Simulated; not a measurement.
**Polarisability and absorbance of two-dimensional ZnH2S2 (model structure)**

Aim: how much light one layer of ZnH2S2 (model structure) absorbs, and at which energies. The structure is a model built here, which may or may not match a known phase.

Calculated with an electronic-structure code; DFT, PBE, plane-wave PAW, default files, scalar-relativistic, independent-particle optical response without local fields.

### Step 1. Starting point

The cell holds 5 atoms: 1 Zn, 2 S and 2 H. Cell: a = 3.942 Å, b = 3.942 Å, c = 33.445 Å, α = 90.0°, β = 90.0°, γ = 62.1°. All O replaced by S in a single layer of ZnH2O2. Vacuum lies along c. The height across the vacuum is the one that the program set for its solve, not the one typed.

### Step 2. Relaxation

The structure was built or cut out here, so it is relaxed before any spectrum is computed.

This step: DFT, PBE, plane-wave PAW, default files, scalar-relativistic, relaxation.

input.yaml

```yaml
crystal:
  lattice:
    - [3.94244933, 0.0, 0.0]
    - [1.84706976, 3.48299298, 0.0]
    - [0.0, 0.0, 19.94594595]
  atoms:
    - { symbol: Zn, position: [0.0, 0.0, 0.5] }
    - { symbol: S, position: [0.35862698, 0.25933298, 0.43365282] }
    - { symbol: S, position: [0.74066702, 0.64137302, 0.56634718] }
    - { symbol: H, position: [0.46454959, 0.12078159, 0.37910964] }
    - { symbol: H, position: [0.87921841, 0.53545041, 0.62089036] }
  periodic: [true, true, false]
kpoints:
  mp_grid: { grid: [8, 8, 1] }
scf:
  occupations: { method: fermi_dirac, width: 0.05 }
hamiltonian:
  xc: pbe
  pseudopotentials: { kind: paw }
output:
  forces: true
  stress: true
relax:
  f_tol: 0.02
  max_steps: 50
  cell: {}
```

Started as:

```bash
$ dft run input.yaml --threads 4 --pin off --max-ram 8192MiB --backend cpu --events-out ev --progress --plain --runs-dir out
```

Numbers of over 12 decimals in the logs are rounded to 6 here.

What it wrote:

```text
Warning: crystal.periodic: the lattice vector that does not repeat stood 0.000° off the slab's normal, 19.946 Å along it as the deck builds it. The run solves the slab on a vector along the normal, 33.445 Å long, with every atom where it was (on the deck's vector they left 15.12 Å outside them, and the widest stretch free of ions among them is 1.32 Å). A fractional position that the run reports is one of the run's ce [...]
crystal.periodic: the lattice vector that does not repeat stood 0.000° off the slab's normal, 19.946 Å along it as the deck builds it. The run solves the slab on a vector along the normal, 33.445 Å long, with every atom where it was (on the deck's vector they left 15.12 Å outside them, and the widest stretch free of ions among them is 1.32 Å). A fractional position that the run reports is one of the run's cell, which [...]
Engine: dft, x86_64-unknown-linux-gnu
Pseudopotentials: kind: paw
Pseudopotential: Zn, paw, valence charge 12, recommended cutoff 420 eV (normal), Zn.paw
Pseudopotential: S, paw, valence charge 6, recommended cutoff 420 eV (normal), S.paw
Pseudopotential: H, paw, valence charge 1, recommended cutoff 420 eV (normal), H.paw
Functional definition: PBE
  parameter kappa = 0.804
  parameter beta = 0.066725
  exchange = pbe_x(kappa = kappa, mu = beta*pi^2/3)
  correlation = pbe_c(beta = beta)
Crystal: 5 atoms, lattice volume = 459.252 Å³
Basis set: ecut = 420 eV, 9063 PW (Γ), exchange–correlation on 54×54×450 points (8 copies of the dense FFT grid, shifted against one another)
Bands: 18, of which v1, the nominal top of the filled ones, is band 13 counted from 1 (12 counted from 0)
Symmetry: 2 space group operations
Space group: C2 (ITA 5), of the structure as read, at distance tolerance 7.7e-5 Å
k-points: 21 of 64 (time reversal used)
Non-local potential: Zn, projectors of the file, l = 0: 2, l = 1: 2, l = 2: 3, l = 3: 1
Non-local potential: S, projectors of the file, l = 0: 2, l = 1: 2, l = 2: 2
Non-local potential: H, projectors of the file, l = 0: 2, l = 1: 1
PAW form: soft (Blöchl's): semilocal exchange-correlation on the pseudo side does not see the compensation charge
PAW one-centre angular grid: Zn, 590 points (default); XC on 64 Gauss nodes
PAW one-centre angular grid: S, 110 points (default); XC on 64 Gauss nodes
PAW one-centre angular grid: H, 110 points (default); XC on 64 Gauss nodes
Initial density: superposition of atomic densities (neutral atoms: chi_scale 0, normalization atom), corrected by the library's trained network
Initial wavefunctions: pseudopotential atomic-orbital guess
Functional: x = pbe(κ = 0.804, μ = 0.219515), c = pbe(β = 0.066725)
SCF iter   1: F=—  HF=-5155.358840 eV  |F-HF|=—  |Δ(HF+E_count)|=         —  Δρ=8.85e-4  dr2=1.38e-2  ethr=1.77e-3  ⟨swp⟩=12.1  Hψ=3359  notcnv=0
preconditioner: auto → none  [insulator: Δε(μ)=2.889 eV  Ē_g=10.783 eV  σ=0.050 eV  W_gap=1.00  n_scr=16 (ndim 8)  ℏωp=8.8 eV  f_vac=0.792  D(μ)=0.00/eV (n_scr^D=0)  ε∞_Penn≈1.7]
SCF iter   2: F=—  HF=-5155.357236 eV  |F-HF|=—  |Δ(HF+E_count)|=   1.60e-3  Δρ=5.35e-4  dr2=3.23e-3  ethr=5.30e-5  ⟨swp⟩=2.3  Hψ=800  notcnv=0  defer=20
SCF iter   3: F=—  HF=-5155.357823 eV  |F-HF|=—  |Δ(HF+E_count)|=   5.88e-4  Δρ=2.73e-4  dr2=1.03e-3  ethr=1.24e-5  ⟨swp⟩=2.1  Hψ=662  notcnv=0  defer=20
SCF iter   4: F=—  HF=-5155.357938 eV  |F-HF|=—  |Δ(HF+E_count)|=   1.15e-4  Δρ=9.23e-5  dr2=9.67e-5  ethr=3.95e-6  ⟨swp⟩=2.4  Hψ=661  notcnv=0  defer=20
SCF iter   5: F=—  HF=-5155.357994 eV  |F-HF|=—  |Δ(HF+E_count)|=   5.60e-5  Δρ=4.24e-5  dr2=6.60e-6  ethr=3.72e-7  ⟨swp⟩=2.8  Hψ=717  notcnv=0  defer=20
SCF iter   6: F=—  HF=-5155.358002 eV  |F-HF|=—  |Δ(HF+E_count)|=   7.74e-6  Δρ=2.16e-5  dr2=1.44e-6  ethr=2.54e-8  ⟨swp⟩=2.6  Hψ=683  notcnv=0  defer=20
SCF iter   7: F=-5155.358002 eV  HF=-5155.358002 eV  |F-HF|=7.25e-10  |Δ(HF+E_count)|=   8.44e-8  Δρ=4.31e-6  dr2=8.60e-8  ethr=3.85e-10  ⟨swp⟩=4.5  Hψ=1899  notcnv=0
SCF 1 converged in 7 iterations: F = -5155.358002 eV  dr2 = 8.60e-8
  greatest PAW one-centre occupation: 0.988 electrons in one spin orbital (limit 2), on the Zn atom at site 0 (counted from 0), in its partial waves of l = 2
relax step   1: F+E_penalty+E_count = -5155.35800190 eV  Δ(F+E_penalty+E_count) = +0.000e0 eV  max|allowed force component| = 5.675e0 eV/Å  Δτ_max = 0.0000 Å  P = -0.248 N/m  Ω = 459.252 Å³  fix = [c, alpha, beta]  reactions: c +0.000 N/m; alpha +0.000, beta +0.000 N/m/rad  (7 SCF iters, dr2 threshold 1.00e-7 eV, accepted)
Crystal: 5 atoms, lattice volume = 457.590 Å³
Basis set: ecut = 420 eV, 9003 PW (Γ), exchange–correlation on 54×54×450 points (8 copies of the dense FFT grid, shifted against one another)
Initial density: handed on by an earlier stage of this run
Initial wavefunctions: those handed on with the density
iter 1 solved again at ethr=9.23e-4 eV; its pass at ethr=3.10e-3 eV (dr2=2.40e-1 eV) is discarded
SCF iter   1: F=—  HF=-5156.125706 eV  |F-HF|=—  |Δ(HF+E_count)|=         —  Δρ=9.62e-3  dr2=2.48e-1  ethr=9.23e-4  ⟨swp⟩=1.2  Hψ=2921  notcnv=0
preconditioner: auto → Resta (q_TF=auto, 1.692 Å⁻¹)  ε∞=1.7  [insulator: Δε(μ)=2.866 eV  Ē_g=10.722 eV  σ=0.050 eV  W_gap=1.00  n_scr=18 (ndim 8)  ℏωp=8.9 eV  f_vac=0.803  D(μ)=0.00/eV (n_scr^D=0)  ε∞_Penn≈1.7  vacuum switching on, ρ_ref=8.3e-3 e/Å³]
SCF iter   2: F=—  HF=-5156.094190 eV  |F-HF|=—  |Δ(HF+E_count)|=   3.15e-2  Δρ=4.44e-3  dr2=3.90e-2  ethr=9.23e-4  ⟨swp⟩=3.1  Hψ=747  notcnv=0
SCF iter   3: F=—  HF=-5156.095690 eV  |F-HF|=—  |Δ(HF+E_count)|=   1.50e-3  Δρ=1.88e-3  dr2=7.47e-3  ethr=1.50e-4  ⟨swp⟩=2.7  Hψ=846  notcnv=0  defer=15
SCF iter   4: F=—  HF=-5156.096671 eV  |F-HF|=—  |Δ(HF+E_count)|=   9.81e-4  Δρ=5.72e-4  dr2=8.60e-4  ethr=2.87e-5  ⟨swp⟩=2.1  Hψ=711  notcnv=0  defer=19
SCF iter   5: F=—  HF=-5156.096250 eV  |F-HF|=—  |Δ(HF+E_count)|=   4.22e-4  Δρ=1.11e-4  dr2=5.75e-5  ethr=3.31e-6  ⟨swp⟩=2.8  Hψ=672  notcnv=0  defer=19
SCF iter   6: F=—  HF=-5156.096250 eV  |F-HF|=—  |Δ(HF+E_count)|=   7.77e-7  Δρ=2.92e-5  dr2=4.68e-6  ethr=2.21e-7  ⟨swp⟩=2.9  Hψ=737  notcnv=0  defer=19
SCF iter   7: F=-5156.096253 eV  HF=-5156.096252 eV  |F-HF|=1.23e-7  |Δ(HF+E_count)|=   2.08e-6  Δρ=4.98e-6  dr2=1.09e-7  ethr=1.92e-9  ⟨swp⟩=4.5  Hψ=1866  notcnv=0
SCF 2 converged in 7 iterations: F = -5156.096253 eV  dr2 = 1.09e-7
  greatest PAW one-centre occupation: 0.987 electrons in one spin orbital (limit 2), on the Zn atom at site 0 (counted from 0), in its partial waves of l = 2
[...]
relax step  11: F+E_penalty+E_count = -5156.85501330 eV  Δ(F+E_penalty+E_count) = -1.004e-2 eV  max|allowed force component| = 6.781e-2 eV/Å  Δτ_max = 0.0486 Å  P = -0.046 N/m  Ω = 481.920 Å³  energy of the carried Pulay correction = -2.416e-3 eV  fix = [c, alpha, beta]  reactions: c -0.000 N/m; alpha +0.000, beta +0.000 N/m/rad  (6 SCF iters, dr2 threshold 5.00e-7 eV, accepted)
relax step  12: F+E_penalty+E_count = -5156.81669940 eV  Δ(F+E_penalty+E_count) = +3.831e-2 eV  max|allowed force component| = 6.118e-1 eV/Å  Δτ_max = 0.0726 Å  P = +0.879 N/m  Ω = 473.484 Å³  energy of the carried Pulay correction = -1.530e-3 eV  fix = [c, alpha, beta]  (7 SCF iters, dr2 threshold 2.87e-7 eV, rejected (line search))
relax step  13: F+E_penalty+E_count = -5156.85597510 eV  Δ(F+E_penalty+E_count) = -9.618e-4 eV  max|allowed force component| = 3.992e-2 eV/Å  Δτ_max = 0.0351 Å  P = -0.141 N/m  Ω = 479.521 Å³  energy of the carried Pulay correction = -2.166e-3 eV  fix = [c, alpha, beta]  reactions: c -0.000 N/m; alpha +0.000, beta +0.000 N/m/rad  (10 SCF iters, accepted)
relax step  14: F+E_penalty+E_count = -5156.85706805 eV  Δ(F+E_penalty+E_count) = -1.093e-3 eV  max|allowed force component| = 1.042e-2 eV/Å  Δτ_max = 0.0403 Å  P = -0.036 N/m  Ω = 479.798 Å³  energy of the carried Pulay correction = -2.195e-3 eV  fix = [c, alpha, beta]  reactions: c -0.000 N/m; alpha +0.000, beta +0.000 N/m/rad  (6 SCF iters, dr2 threshold 9.96e-8 eV, accepted)
relax step  15: F+E_penalty+E_count = -5156.89136756 eV  Δ(F+E_penalty+E_count) = -3.430e-2 eV  max|allowed force component| = 1.264e-2 eV/Å  Δτ_max = 0.0000 Å  P = +0.309 N/m  Ω = 479.798 Å³  fix = [c, alpha, beta]  reactions: c +0.000 N/m; alpha -0.000, beta -0.000 N/m/rad  stress off target by 6.89e-1 N/m on what of the cell is left free  SCF on the basis re-selected at this cell (its energy is not comparable with the rows above)  (9 SCF iters)
relax step  16: F+E_penalty+E_count = -5156.90676481 eV  Δ(F+E_penalty+E_count) = -1.540e-2 eV  max|allowed force component| = 3.027e-2 eV/Å  Δτ_max = 0.0397 Å  P = +0.297 N/m  Ω = 485.528 Å³  energy of the carried Pulay correction = -4.645e-4 eV  fix = [c, alpha, beta]  reactions: c +0.000 N/m; alpha -0.000, beta -0.000 N/m/rad  (6 SCF iters, dr2 threshold 5.00e-7 eV, accepted)
relax step  17: F+E_penalty+E_count = -5156.91683913 eV  Δ(F+E_penalty+E_count) = -1.007e-2 eV  max|allowed force component| = 1.033e-1 eV/Å  Δτ_max = 0.0772 Å  P = +0.212 N/m  Ω = 493.072 Å³  energy of the carried Pulay correction = -1.114e-3 eV  fix = [c, alpha, beta]  reactions: c +0.000 N/m; alpha -0.000, beta -0.000 N/m/rad  (6 SCF iters, dr2 threshold 3.26e-7 eV, accepted)
relax step  18: F+E_penalty+E_count = -5156.91782753 eV  Δ(F+E_penalty+E_count) = -9.884e-4 eV  max|allowed force component| = 2.839e-2 eV/Å  Δτ_max = 0.0198 Å  P = +0.049 N/m  Ω = 495.785 Å³  energy of the carried Pulay correction = -1.358e-3 eV  fix = [c, alpha, beta]  reactions: c +0.000 N/m; alpha -0.000, beta -0.000 N/m/rad  (5 SCF iters, dr2 threshold 5.00e-7 eV, accepted)
relax step  19: F+E_penalty+E_count = -5156.91799361 eV  Δ(F+E_penalty+E_count) = -1.661e-4 eV  max|allowed force component| = 1.797e-2 eV/Å  Δτ_max = 0.0134 Å  P = -0.007 N/m  Ω = 495.639 Å³  energy of the carried Pulay correction = -1.343e-3 eV  fix = [c, alpha, beta]  reactions: c -0.000 N/m; alpha +0.000, beta +0.000 N/m/rad  (6 SCF iters, dr2 threshold 5.04e-8 eV, accepted)
iter 1 solved again at ethr=3.07e-6 eV; its pass at ethr=3.10e-3 eV (dr2=7.98e-4 eV) is discarded
SCF iter   1: F=—  HF=-5156.913021 eV  |F-HF|=—  |Δ(HF+E_count)|=         —  Δρ=2.24e-4  dr2=8.61e-6  ethr=3.07e-6  ⟨swp⟩=3.9  Hψ=4291  notcnv=0
preconditioner: auto → Resta (q_TF=auto, 1.669 Å⁻¹)  ε∞=1.6  [insulator: Δε(μ)=3.752 eV  Ē_g=10.882 eV  σ=0.050 eV  W_gap=1.00  n_scr=28 (ndim 8)  ℏωp=8.5 eV  f_vac=0.799  D(μ)=0.00/eV (n_scr^D=0)  ε∞_Penn≈1.6  vacuum switching on, ρ_ref=8.6e-3 e/Å³]
SCF iter   2: F=—  HF=-5156.918379 eV  |F-HF|=—  |Δ(HF+E_count)|=   5.36e-3  Δρ=1.12e-4  dr2=2.23e-6  ethr=3.31e-8  ⟨swp⟩=3.1  Hψ=881  notcnv=0
SCF iter   3: F=—  HF=-5156.920530 eV  |F-HF|=—  |Δ(HF+E_count)|=   2.15e-3  Δρ=1.44e-5  dr2=4.58e-7  ethr=8.57e-9  ⟨swp⟩=2.2  Hψ=739  notcnv=0
SCF iter   4: F=—  HF=-5156.920596 eV  |F-HF|=—  |Δ(HF+E_count)|=   6.51e-5  Δρ=1.87e-6  dr2=6.39e-9  ethr=1.76e-9  ⟨swp⟩=2.3  Hψ=597  notcnv=0
SCF iter   5: F=—  HF=-5156.920598 eV  |F-HF|=—  |Δ(HF+E_count)|=   2.05e-6  Δρ=5.41e-7  dr2=1.07e-9  ethr=2.46e-11  ⟨swp⟩=3.0  Hψ=820  notcnv=0
SCF iter   6: F=—  HF=-5156.920598 eV  |F-HF|=—  |Δ(HF+E_count)|=   1.41e-8  Δρ=4.14e-7  dr2=5.88e-10  ethr=4.12e-12  ⟨swp⟩=2.2  Hψ=645  notcnv=0
SCF iter   7: F=—  HF=-5156.920598 eV  |F-HF|=—  |Δ(HF+E_count)|=   1.39e-8  Δρ=1.52e-7  dr2=8.32e-11  ethr=2.26e-12  ⟨swp⟩=2.7  Hψ=622  notcnv=0
SCF iter   8: F=-5156.920598 eV  HF=-5156.920598 eV  |F-HF|=1.39e-9  |Δ(HF+E_count)|=   7.22e-9  Δρ=3.59e-8  dr2=5.94e-12  ethr=1.00e-12  ⟨swp⟩=7.4  Hψ=2078  notcnv=0
SCF 20 converged in 8 iterations: F = -5156.920598 eV  dr2 = 5.94e-12
relax step  20: F+E_penalty+E_count = -5156.92059759 eV  Δ(F+E_penalty+E_count) = -2.604e-3 eV  max|allowed force component| = 1.830e-2 eV/Å  Δτ_max = 0.0000 Å  P = +0.002 N/m  Ω = 495.639 Å³  fix = [c, alpha, beta]  reactions: c +0.000 N/m; alpha -0.000, beta -0.000 N/m/rad  stress off target by 2.76e-2 N/m on what of the cell is left free  SCF on the basis re-selected at this cell (its energy is not comparable with the rows above)  (8 SCF iters)
basis re-selected at this cell: Δ(F+E_penalty+E_count) = -2.604e-3 eV, ΔP = +0.008 N/m vs the last step (what re-selecting the basis moved, of the pressure what is left beyond the Pulay correction that the steps carried, after the strain that the cell walked since its last selection, with what the two solves' SCF thresholds leave and, on support functions, any second-order correction that the steps lacked; it is no m [...]
SCF converged after 8 iterations
Free energy (F): -5156.920598 eV
Harris-Foulkes:  -5156.920598 eV  (|F-HF|=1.39e-9)
Internal energy: -5156.920598 eV  (E = F + TS)
E sigma→0 (E₀):  -5156.920598 eV
Fermi energy:    -4.381222 eV
--- Per-component energies (eV) ---
  E_band       = -292.880499
  E_kinetic    = 369.857366
  E_local      = -31393.251643  (includes V_loc(G=0)·N_el)
  E_nonlocal   = 674.658558
  E_hartree    = 15356.390835
  E_xc         = -347.971132
  E_vxc        = -248.027971  (∫ρ·V_xc dr)
  E_paw        = -3030.073454  (= ΣΔE_a)
  E_vpaw       = -408.895665  (= ΣTr[D̂ρ^β])
  E_aug_tail   = -0.002708  (compensation charges beyond the density's cutoff)
  E_ewald      = 13213.471579
  E_smearing   = -0.000000  (= −TS)
  E_closure    = 0.000000  (closes the sum)
  Σ components = -5156.920598   (vs F -5156.920598, Δ=0.00e0)
--- Forces (eV/Å), atoms counted from 1 ---
  atom   1  Zn     0.01100867    -0.01829889     0.00000000
  atom   2  S     -0.00776872     0.00705101     0.00147929
  atom   3  S     -0.00258957     0.01016680    -0.00147929
  atom   4  H      0.00039816     0.00097536     0.00401037
  atom   5  H     -0.00104823     0.00010521    -0.00401037
  max |Σ_I F_I| component: 4.98e-7 eV/Å
--- 2D stress c σ (N/m, compression-positive) ---
       -0.010653      -0.023031      -0.000000
       -0.023031       0.013774       0.000000
       -0.000000       0.000000       0.000000
  P = ½ c Tr σ = 0.0016 N/m
--- Relaxed structure (18 steps of the walk, 17 accepted, 2 SCFs on fresh bases) ---
  F+E_penalty+E_count = -5156.92059759 eV   max|allowed force component| = 1.830e-2 eV/Å   (the final SCF, on the basis selected at the relaxed cell)
  cell:  # Å, volume = 495.6391 Å³
    - [3.741855, -0.905124, 0]
    - [0.953449, 3.729834, 0]
    - [0, 0, 33.445090]
  atoms:
    - { symbol: Zn, position: [-0.160703, 0.160703, 0.298189] }
    - { symbol: S, position: [0.337877, 0.201286, 0.257321] }
    - { symbol: S, position: [0.798714, 0.662123, 0.339058] }
    - { symbol: H, position: [0.342868, -0.124306, 0.241690] }
    - { symbol: H, position: [1.124306, 0.657132, 0.354689] }
```

It took 46 s on 4 threads of Intel Xeon 6975P-C (Granite Rapids), shared host; peak memory 0.78 GiB; 2.8 min of CPU time.

With the open boundary the program solves in a cell lengthened to 33.4 Å along the normal; volumes below are of that cell.

Relaxation path:

| step | energy less that of the first step (eV) | largest force component (eV/Å) | volume (Å³) |
| --- | --- | --- | --- |
| 1 | 0.0000 | 5.6749 | 459.25 |
| 2 | -0.7383 | 1.6075 | 457.59 |
| 3 | -0.8268 | 0.6675 | 454.79 |
| 4 | -0.9460 | 0.4051 | 452.77 |
| 5 | -1.0555 | 0.3325 | 453.32 |
| 6 | -1.1444 | 0.8331 | 454.23 |
| 7 | -1.2889 | 0.4566 | 462.10 |
| 8 | -1.3967 | 0.1882 | 468.83 |
| 9 | -1.4483 | 0.1178 | 471.54 |
| 10 | -1.4870 | 0.2917 | 474.82 |
| 11 | -1.4970 | 0.0678 | 481.92 |
| 12 | -1.4587 | 0.6118 | 473.48 |
| 13 | -1.4980 | 0.0399 | 479.52 |
| 14 | -1.4991 | 0.0104 | 479.80 |
| 15* | -1.5334 | 0.0126 | 479.80 |
| 16 | -1.5488 | 0.0303 | 485.53 |
| 17 | -1.5588 | 0.1033 | 493.07 |
| 18 | -1.5598 | 0.0284 | 495.79 |
| 19 | -1.5600 | 0.0180 | 495.64 |
| 20* | -1.5626 | 0.0183 | 495.64 |

Relaxation steps marked * repeat the geometry before them on a plane-wave basis chosen anew for their cell, so energy and pressure can jump there. Relaxation step 12 was tried and not accepted.

The run keeps the 2 symmetry operations that it works with, so distortions that break them were not tested.

| cell as run | before | after | change |
| --- | --- | --- | --- |
| a (Å) | 3.942 | 3.850 | -2.4 % |
| b (Å) | 3.942 | 3.850 | -2.4 % |
| γ (°) | 62.06 | 89.26 | +43.8 % |

The atoms that moved most (Å, along periodic axes as changes of fractional coordinates times the final cell, across vacuum about the mean position):

| atom | dx | dy | dz | length |
| --- | --- | --- | --- | --- |
| H5 | 1.033 | 0.232 | -0.522 | 1.180 |
| H4 | -0.689 | -0.804 | 0.522 | 1.180 |
| Zn1 | -0.448 | 0.745 | 0.000 | 0.869 |
| S2 | -0.133 | -0.198 | -0.044 | 0.242 |
| S3 | 0.237 | 0.025 | 0.044 | 0.242 |

The relaxation ends with a largest force component of 0.018 eV/Å.

[end of part 1 of 2]

[Logs are printed without paths, hosts, clocks, repeated set-up lines and the standing remarks that a program may print on its own settings, such as how far it seeks lower states.]

[Hosts, paths, dates, database ids (printed as entryN), source tags and the programs' standing remarks are cut or masked in the printed files.]
